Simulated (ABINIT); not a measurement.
**BaMg2Sb2 (P-3m1): a self-consistent loop beyond G0W0, cycle by cycle**

How far does self-consistency move the gap of BaMg2Sb2 (P-3m1)?

Calculated with ABINIT 10.8.3; LDA and many-body steps on it, plane waves.

## 1. Set-up

It takes space group P-3m1 (No. 164, trigonal). Conventional cell: a = 4.770 Å, b = 4.770 Å, c = 8.100 Å, α = 90.00°, β = 90.00°, γ = 120.00°. Ba has 6 Sb at 3.51 Å nearest. Mg has 4 Sb at 2.89 Å nearest. Sb has 4 Mg at 2.89 Å and 3 Ba at 3.51 Å nearest. Farther neighbours are not listed.

The cell and positions come from the Crystallography Open Database and are kept as given unless a step says otherwise. Spin-orbit coupling is left out unless a step names it.

## 2. Empty states on the mesh, 3×3×1 mesh, 157 bands

This step: ABINIT 10.8.3; DFT, LDA, plane waves, norm-conserving pseudopotentials.

The sums over transitions need many empty states on a uniform mesh; this step solves for them.

run.abi reads:

```
acell 3*1.0 Angstrom
rprim 
  4.770000000028 -0.000000000006 0.000000000000
  -2.385000000008 4.130941176079 0.000000000000
  0.000000000000 0.000000000000 8.100000000000
ntypat 3
znucl 56 12 51
natom 5
typat 1 2 2 3 3
xred 
  0.000000000000 0.000000000000 0.000000000000
  0.333333333333 0.666666666667 0.624700000000
  0.666666666667 0.333333333333 0.375300000000
  0.333333333333 0.666666666667 0.268000000000
  0.666666666667 0.333333333333 0.732000000000
pp_dirpath "pseudos"
pseudos "Ba.upf, Mg.upf, Sb.upf"
ecut 40
ngkpt 3 3 1
nshiftk 1
shiftk 0 0 0
kptopt 1
chksymbreak 0
iscf -2
irdden 1
istwfk *1
nband 157
nbdbuf 14
tolwfr 1e-09
nstep 60
prtvol 0
indata_prefix "in"
outdata_prefix "out"
tmpdata_prefix "tmp"
```

The run is started by

```bash
> OMP_NUM_THREADS=1 mpirun -n 3 abinit run.abi > log
```

Numbers of over 12 decimals in the logs are rounded to 6 here.

Output:

```text
.Version 10.8.3 of ABINIT. v10.8.2 released Aug 2026.

 Symmetries : space group P-3 m 1 (#164); Bravais hP (primitive hexag.)
[... echo of the input left out ...]
== DATASET  1 ==================================================================
-   mpi_nproc: 3, omp_nthreads: 1 (-1 if OMP is not activated)

--- !DatasetInfo
iteration_state: {dtset: 1, }
dimensions: {natom: 5, nkpt: 3, mband: 157, nsppol: 1, nspinor: 1, nspden: 1, mpw: 13038, }
cutoff_energies: {ecut:  40.0, pawecutdg:  -1.0, }
[...]
1.44296    1.44900    1.48382    1.50433    1.51371    1.51465    1.51465    1.52005
   1.52005    1.53570    1.53570    1.56039    1.56039    1.56209    1.56500    1.60311
   1.60311    1.62060    1.64876    1.64894    1.67194
 prteigrs : prtvol=0 or 1, do not print more k-points.

== END DATASET(S) ==============================================================
================================================================================

 -outvars: echo values of variables after computation  --------
            nband         157
             nkpt           3
          spgroup         164
 [... the other variables as echoed above ...]

 Calculation completed.
```

It took 2.5 min on 3 MPI ranks of Intel Xeon Platinum 8259CL at 2.50GHz (Skylake/Cascade Lake), shared host; peak memory 0.46 GiB; 7.5 min of CPU time.

Numbers from this step:

* gap: 1.039 eV
* k of the valence top: 0, 0, 0
* k of the conduction bottom: 0.3333, 0, 0
* least direct gap: 1.421 eV
* k points computed: 3
* lowest point of the top converged band, above the valence top: 36.26 eV

On this mesh the gap is 1.039 eV.

The density comes from a self-consistent run that is not shown.

## 3. Screening, 3×3×1 mesh, 143 bands, screening to 106.1 eV

The RPA dielectric matrix is built and inverted for each q.

This step: RPA screening on LDA, plane waves, norm-conserving pseudopotentials.

Changes to run.abi since step 2:

```diff
@@ -23,10 +23,11 @@
 chksymbreak 0
-iscf -2
-irdden 1
 istwfk *1
-nband 157
-nbdbuf 14
-tolwfr 1e-09
-nstep 60
-prtvol 0
+occopt 1
+irdwfk 1
+optdriver 3
+nband 143
+ecuteps 3.9
+inclvkb 2
+awtr 1
+symchi 1
 indata_prefix "in"
```

The run is started by

```bash
> OMP_NUM_THREADS=1 mpirun -n 4 abinit run.abi > log
```

Output:

```text
.Version 10.8.3 of ABINIT. v10.8.2 released Aug 2026.

 Symmetries : space group P-3 m 1 (#164); Bravais hP (primitive hexag.)
[... echo of the input left out ...]
== DATASET  1 ==================================================================
-   mpi_nproc: 4, omp_nthreads: 1 (-1 if OMP is not activated)

--- !DatasetInfo
iteration_state: {dtset: 1, }
dimensions: {natom: 5, nkpt: 3, mband: 143, nsppol: 1, nspinor: 1, nspden: 1, mpw: 13038, }
cutoff_energies: {ecut:  40.0, pawecutdg:  -1.0, }
electrons: {nelect:   7.60000000E+01, charge:   0.00000000E+00, occopt:   1.00000000E+00, tsmear:   1.00000000E-02, }

 SCREENING: Calculation of the susceptibility and dielectric matrices

 Based on a program developped by R.W. Godby, V. Olevano, G. Onida, and L. Reining.
 Incorporated in ABINIT by V. Olevano, G.-M. Rignanese, and M. Torrent.
.Using double precision arithmetic ; gwpc =  8

[... cell and pseudopotentials left out ...]
--------------------------------------------------------------------------------

 ==== K-mesh for the wavefunctions ====
 Number of points in the irreducible wedge :     3
[... list of points left out ...]
 Together with 12 symmetry operations and time-reversal symmetry
 yields     9 points in the full Brillouin Zone.

 ==== Q-mesh for the screening function ====
 Number of points in the irreducible wedge :     3
[... list of points left out ...]
 Together with 12 symmetry operations and time-reversal symmetry
 yields     9 points in the full Brillouin Zone.

 setmesh: FFT mesh size selected  =    30x   30x   60
          total number of points  =        54000

 vcoul_init : cutoff-mode = AUXILIARY_FUNCTION
 q-points for optical limit:   1
     1)      0.000010    0.000020    0.000030

- screening: taking advantage of time-reversal symmetry
- Maximum band index for partially occupied states nbvw = 38
- Remaining bands to be divided among processors   nbcw = 105
- Number of bands treated by each node ~26

 Number of electrons calculated from density =   76.0000; Expected =   76.0000
 average of density, n =  0.070561
 r_s =    1.5012
 omega_plasma =   25.6235 [eV]

 calculating chi0 at frequencies [eV] :
  1    0.000000E+00    0.000000E+00
  2    0.000000E+00    2.562347E+01

--------------------------------------------------------------------------------
  q-point number  1        q = ( 0.000000, 0.000000, 0.000000) [r.l.u.]
--------------------------------------------------------------------------------
[... chi0 elements left out ...]
 For q-point:  0.000010 0.000020 0.000030
  dielectric constant =  18.6056
  dielectric constant without local fields =  21.0173

  Average fulfillment of the sum rule on Im[epsilon] for q-point    1 :     41.03  [%]
[... wings left out ...]
  q-point number  2        q = ( 0.333333, 0.000000, 0.000000) [r.l.u.]
--------------------------------------------------------------------------------
[... chi0 elements left out ...]
  Average fulfillment of the sum rule on Im[epsilon] for q-point    2 :     43.78  [%]

 [... 1 further q-points ...]
```

The job ended after 99 s (4 MPI ranks; peak memory 1.4 GiB).

This step gave:

| Item | Value |
| --- | --- |
| ε∞ with local fields, on this mesh, along the program's q direction | 18.61 |
| the same without local fields | 21.02 |
| plasma frequency | 25.62 eV |
| plane waves in the screening matrix | 379 |

Local fields lower ε∞ by 11 %. On a Γ-centred mesh this coarse the value itself is usually too large, while a short band sum pulls it down.

## 4. G0W0

The self-energy is evaluated for the states that the input lists, and the levels follow from it, in one-shot runs by the linearised quasiparticle equation.

This step: G0W0 on LDA, plane waves, norm-conserving pseudopotentials.

Changes to run.abi since step 3:

```diff
@@ -26,8 +26,17 @@
 irdwfk 1
-optdriver 3
+optdriver 4
 nband 143
+gwcalctyp 0
+ecutsigx 40
+symsigma 1
+nkptgw 2
+kptgw 
+  0.0000000000 0.0000000000 0.0000000000
+  0.3333333333 0.0000000000 0.0000000000
+bdgw 
+  37 40
+  37 40
 ecuteps 3.9
-inclvkb 2
-awtr 1
-symchi 1
+irdscr 1
+ppmodel 1
 indata_prefix "in"
```

Output:

```text
.Version 10.8.3 of ABINIT. v10.8.2 released Aug 2026.

 Symmetries : space group P-3 m 1 (#164); Bravais hP (primitive hexag.)
[... echo of the input left out ...]
== DATASET  1 ==================================================================
-   mpi_nproc: 4, omp_nthreads: 1 (-1 if OMP is not activated)

--- !DatasetInfo
iteration_state: {dtset: 1, }
dimensions: {natom: 5, nkpt: 3, mband: 143, nsppol: 1, nspinor: 1, nspden: 1, mpw: 13038, }
cutoff_energies: {ecut:  40.0, pawecutdg:  -1.0, }
electrons: {nelect:   7.60000000E+01, charge:   0.00000000E+00, occopt:   1.00000000E+00, tsmear:   1.00000000E-02, }

 SIGMA: Calculation of the GW corrections

 Based on a program developped by R.W. Godby, V. Olevano, G. Onida, and L. Reining.
 Incorporated in ABINIT by V. Olevano, G.-M. Rignanese, and M. Torrent.
.Using double precision arithmetic ; gwpc =  8

[... cell and pseudopotentials left out ...]
--------------------------------------------------------------------------------

 ==== K-mesh for the wavefunctions ====
 Number of points in the irreducible wedge :     3
[... list of points left out ...]
 Together with 12 symmetry operations and time-reversal symmetry
 yields     9 points in the full Brillouin Zone.

 ==== Q-mesh for screening function ====
 Number of points in the irreducible wedge :     3
[... list of points left out ...]
 Together with 12 symmetry operations and time-reversal symmetry
 yields     9 points in the full Brillouin Zone.

 vcoul_init : cutoff-mode = AUXILIARY_FUNCTION
 q-points for optical limit:   1
     1)      0.000010    0.000020    0.000030
 setmesh: FFT mesh size selected  =    45x   45x   90
          total number of points  =       182250

 Number of electrons calculated from density =   76.0000; Expected =   76.0000
 average of density, n =  0.070561
 r_s =    1.5012
 omega_plasma =   25.6235 [eV]

 === KS Band Gaps ===
  >>>> For spin  1
   Minimum direct gap =   1.4211 [eV], located at k-point      :   0.0000  0.0000  0.0000
   Fundamental gap    =   1.0391 [eV], Top of valence bands at :   0.0000  0.0000  0.0000
                                       Bottom of conduction at :   0.3333  0.0000  0.0000
 SIGMA fundamental parameters:
 PLASMON POLE MODEL  1
 number of plane-waves for SigmaX                12973
 number of plane-waves for SigmaC and W            379
 number of plane-waves for wavefunctions         12973
 number of bands                                   143
 number of independent spin polarizations            1
 number of spinorial components                      1
 number of k-points in IBZ                           3
 number of q-points in IBZ                           3
 number of symmetry operations                      12
 number of k-points in BZ                            9
 number of q-points in BZ                            9
 number of frequencies for dSigma/dE                 9
 frequency step for dSigma/dE [eV]                0.25
 number of omega for Sigma on real axis              0
 max omega for Sigma on real axis  [eV]           0.00
 zcut for avoiding poles [eV]                     0.10

 EPSILON^-1 parameters (SCR file):
 dimension of the eps^-1 matrix on file            379
 dimension of the eps^-1 matrix used               379
 number of plane-waves for wavefunctions         12973
 number of bands                                   143
 number of q-points in IBZ                           3
 number of frequencies                               2
 number of real frequencies                          1
 number of imag frequencies                          1

 matrix elements of self-energy operator (all in [eV])

 Perturbative Calculation

--- !SelfEnergy_ee
iteration_state: {dtset: 1, }
kpoint     : [   0.000,    0.000,    0.000, ]
spin       : 1
KS_gap     :    1.421
QP_gap     :    2.034
Delta_QP_KS:    0.613
data: !SigmaeeData |
     Band     E0 <VxcDFT>   SigX SigC(E0)      Z dSigC/dE  Sig(E)    E-E0       E
       37   4.954 -11.883 -13.181   1.403   0.783  -0.278 -11.801   0.081   5.035
       38   4.954 -11.883 -13.181   1.403   0.783  -0.278 -11.801   0.081   5.035
       39   6.375 -10.029  -5.517  -3.635   0.792  -0.263  -9.335   0.694   7.069
       40   6.419  -9.957  -5.921  -3.315   0.789  -0.268  -9.388   0.569   6.988

--- !SelfEnergy_ee
iteration_state: {dtset: 1, }
kpoint     : [   0.333,    0.000,    0.000, ]
spin       : 1
KS_gap     :    1.883
QP_gap     :    2.267
Delta_QP_KS:    0.384
data: !SigmaeeData |
     Band     E0 <VxcDFT>   SigX SigC(E0)      Z dSigC/dE  Sig(E)    E-E0       E
       37   3.944 -11.038 -12.564   1.515   0.777  -0.287 -11.046  -0.008   3.936
       38   4.111 -11.238 -12.686   1.462   0.779  -0.284 -11.227   0.011   4.122
       39   5.993  -8.679  -4.751  -3.429   0.793  -0.261  -8.284   0.395   6.389
       40   7.510  -9.483  -4.982  -3.778   0.788  -0.268  -8.913   0.570   8.080

== END DATASET(S) ==============================================================
================================================================================

 -outvars: echo values of variables after computation  --------
           etotal      0.0000000000E+00
            nband         143
             nkpt           3
          spgroup         164
 [... the other variables as echoed above ...]

 Calculation completed.
```

Run time: 32 s. Hardware: 4 MPI ranks; peak memory 1.1 GiB.

This step gave:

| Quantity | Value |
| --- | --- |
| G0W0 gap on the points computed | 1.354 eV |
| starting gap on the mesh | 1.039 eV |
| k of the valence top | 0, 0, 0 |
| k of the conduction bottom | 0.3333, 0, 0 |
| Z at the valence top | 0.783 |
| Z at the conduction bottom | 0.793 |
| least direct G0W0 gap on the computed points | 1.953 eV |

The gap on the mesh goes from 1.04 eV to 1.35 eV, a correction of +0.32 eV.

## 5. evGW0, cycle 1

This step: evGW0 on LDA, plane waves, norm-conserving pseudopotentials.

Changes to run.abi since step 4:

```diff
@@ -28,6 +28,6 @@
 nband 143
-gwcalctyp 0
+gwcalctyp 10
 ecutsigx 40
 symsigma 1
-nkptgw 2
+nkptgw 3
 kptgw 
@@ -35,5 +35,7 @@
   0.3333333333 0.0000000000 0.0000000000
+  0.3333333333 0.3333333333 0.0000000000
 bdgw 
-  37 40
-  37 40
+  31 43
+  31 43
+  31 43
 ecuteps 3.9
```

Output:

```text
.Version 10.8.3 of ABINIT. v10.8.2 released Aug 2026.

 Symmetries : space group P-3 m 1 (#164); Bravais hP (primitive hexag.)
[... echo of the input left out ...]
== DATASET  1 ==================================================================
-   mpi_nproc: 4, omp_nthreads: 1 (-1 if OMP is not activated)

--- !DatasetInfo
iteration_state: {dtset: 1, }
dimensions: {natom: 5, nkpt: 3, mband: 143, nsppol: 1, nspinor: 1, nspden: 1, mpw: 13038, }
cutoff_energies: {ecut:  40.0, pawecutdg:  -1.0, }
electrons: {nelect:   7.60000000E+01, charge:   0.00000000E+00, occopt:   1.00000000E+00, tsmear:   1.00000000E-02, }

 SIGMA: Calculation of the GW corrections

 Based on a program developped by R.W. Godby, V. Olevano, G. Onida, and L. Reining.
 Incorporated in ABINIT by V. Olevano, G.-M. Rignanese, and M. Torrent.
.Using double precision arithmetic ; gwpc =  8

[... cell and pseudopotentials left out ...]
--------------------------------------------------------------------------------

 ==== K-mesh for the wavefunctions ====
 Number of points in the irreducible wedge :     3
[... list of points left out ...]
 Together with 12 symmetry operations and time-reversal symmetry
 yields     9 points in the full Brillouin Zone.

 ==== Q-mesh for screening function ====
 Number of points in the irreducible wedge :     3
[... list of points left out ...]
 Together with 12 symmetry operations and time-reversal symmetry
 yields     9 points in the full Brillouin Zone.

 vcoul_init : cutoff-mode = AUXILIARY_FUNCTION
 q-points for optical limit:   1
     1)      0.000010    0.000020    0.000030
 setmesh: FFT mesh size selected  =    45x   45x   90
          total number of points  =       182250

 Number of electrons calculated from density =   76.0000; Expected =   76.0000
[...]
--- !SelfEnergy_ee
iteration_state: {dtset: 1, }
kpoint     : [   0.333,    0.000,    0.000, ]
spin       : 1
KS_gap     :    1.883
QP_gap     :    2.267
Delta_QP_KS:    0.384
data: !SigmaeeData |
     Band     E_DFT   <VxcDFT>   E(N-1)  <Hhartree>   SigX  SigC[E(N-1)]    Z     dSigC/dE  Sig[E(N)]  DeltaE  E(N)_pert E(N)_diago
[...]
--- !SelfEnergy_ee
iteration_state: {dtset: 1, }
kpoint     : [   0.333,    0.333,    0.000, ]
spin       : 1
KS_gap     :    3.901
QP_gap     :    4.330
Delta_QP_KS:    0.430
data: !SigmaeeData |
     Band     E_DFT   <VxcDFT>   E(N-1)  <Hhartree>   SigX  SigC[E(N-1)]    Z     dSigC/dE  Sig[E(N)]  DeltaE  E(N)_pert E(N)_diago
[...]
42     8.200   -10.552     8.200    18.752    -5.950    -3.714     0.786    -0.273    -9.854     0.698     8.898     9.088
       43     8.200   -10.552     8.200    18.752    -5.950    -3.714     0.786    -0.273    -9.854     0.698     8.898     9.088

 New Fermi energy :        2.122246E-01 Ha ,    5.774926E+00 eV

 === QP Band Gaps ===
  >>>> For spin  1
   Minimum direct gap =   2.0819 [eV], located at k-point      :   0.0000  0.0000  0.0000
   Fundamental gap    =   1.4337 [eV], Top of valence bands at :   0.0000  0.0000  0.0000
                                       Bottom of conduction at :   0.3333  0.0000  0.0000

 writing QP data on file : out_QPS

 Convergence of QP corrections
 >>>>> For spin  1 <<<<<
.  kptgw no:  1; Maximum DeltaE = ( -11.149  -0.000) for band index:  9
.  kptgw no:  2; Maximum DeltaE = ( -11.038  -0.000) for band index: 11
.  kptgw no:  3; Maximum DeltaE = (   0.694  -0.000) for band index: 13

== END DATASET(S) ==============================================================
================================================================================

 -outvars: echo values of variables after computation  --------
           etotal      0.0000000000E+00
            nband         143
             nkpt           3
          spgroup         164
 [... the other variables as echoed above ...]

 Calculation completed.
```

The job ended after 1.8 min (4 MPI ranks; peak memory 1.7 GiB; 7.1 min of CPU time).

This step gave:

* quasiparticle gap on the points computed: 1.434 eV
* gap of the density functional on the mesh: 1.039 eV
* k of the valence top: 0, 0, 0
* k of the conduction bottom: 0.3333, 0, 0
* Z at the valence top: 0.783
* Z at the conduction bottom: 0.793
* least direct quasiparticle gap on the computed points: 2.082 eV

Against G0W0 in ABINIT (3×3×1 mesh, 143 bands, screening to 106.1 eV, Godby-Needs plasmon pole), the gap moves by +0.080 eV. This first cycle still uses the starting levels; it takes the full correction, at all points of the mesh, and its linearised value is 1.354 eV.

## 6. evGW0, cycle 2

The corrected levels of the last cycle go back in.

Changes to run.abi since step 5:

```diff
@@ -43,2 +43,3 @@
 ppmodel 1
+irdqps 1
 indata_prefix "in"
```

Output:

```text
.Version 10.8.3 of ABINIT. v10.8.2 released Aug 2026.

 Symmetries : space group P-3 m 1 (#164); Bravais hP (primitive hexag.)
[... echo of the input left out ...]
== DATASET  1 ==================================================================
-   mpi_nproc: 4, omp_nthreads: 1 (-1 if OMP is not activated)

--- !DatasetInfo
iteration_state: {dtset: 1, }
dimensions: {natom: 5, nkpt: 3, mband: 143, nsppol: 1, nspinor: 1, nspden: 1, mpw: 13038, }
cutoff_energies: {ecut:  40.0, pawecutdg:  -1.0, }
[...]
Convergence of QP corrections
 >>>>> For spin  1 <<<<<
.  kptgw no:  1; Maximum DeltaE = (   0.000   0.000) for band index:  1
.  kptgw no:  2; Maximum DeltaE = (   0.000   0.000) for band index:  1
.  kptgw no:  3; Maximum DeltaE = (  -0.078   0.000) for band index: 13

== END DATASET(S) ==============================================================
================================================================================

 -outvars: echo values of variables after computation  --------
           etotal      0.0000000000E+00
            nband         143
             nkpt           3
          spgroup         164
 [... the other variables as echoed above ...]

 Calculation completed.
```

Elapsed: 2 min, on 4 MPI ranks; peak memory 1.7 GiB.

This step gave:

| Item | Value |
| --- | --- |
| quasiparticle gap on the points computed | 1.397 eV |
| gap of the density functional on the mesh | 1.039 eV |
| k of the valence top | 0, 0, 0 |
| k of the conduction bottom | 0.3333, 0, 0 |
| least direct quasiparticle gap on the computed points | 1.996 eV |

Against the cycle before, the gap moves by −0.037 eV.

(Part 1 of 2 ends here.)

[Paths, hosts, dates, memory and timing lines, banners, echoed tables and standing remarks are left out of the program output.]

[Logs are printed without paths, hosts, clocks, repeated set-up lines and the standing remarks that a program may print on its own settings, such as how far it seeks lower states.]

[Runs of the session that timed out or met a known fault of the program may be left out.]

[Hosts, paths, dates, database ids (printed as entryN), source tags and the programs' standing remarks are cut or masked in the printed files.]

[G0W0 gaps are taken among the corrected bands and points alone; a level outside them can change the order at an edge.]

[Where the unnamed code stands beside ABINIT at settings called matched, ABINIT's density can come from a denser mesh and the files from another edition; pairs whose starting gaps differed by over 0.03 eV were left out, so agreement reads better than it is.]
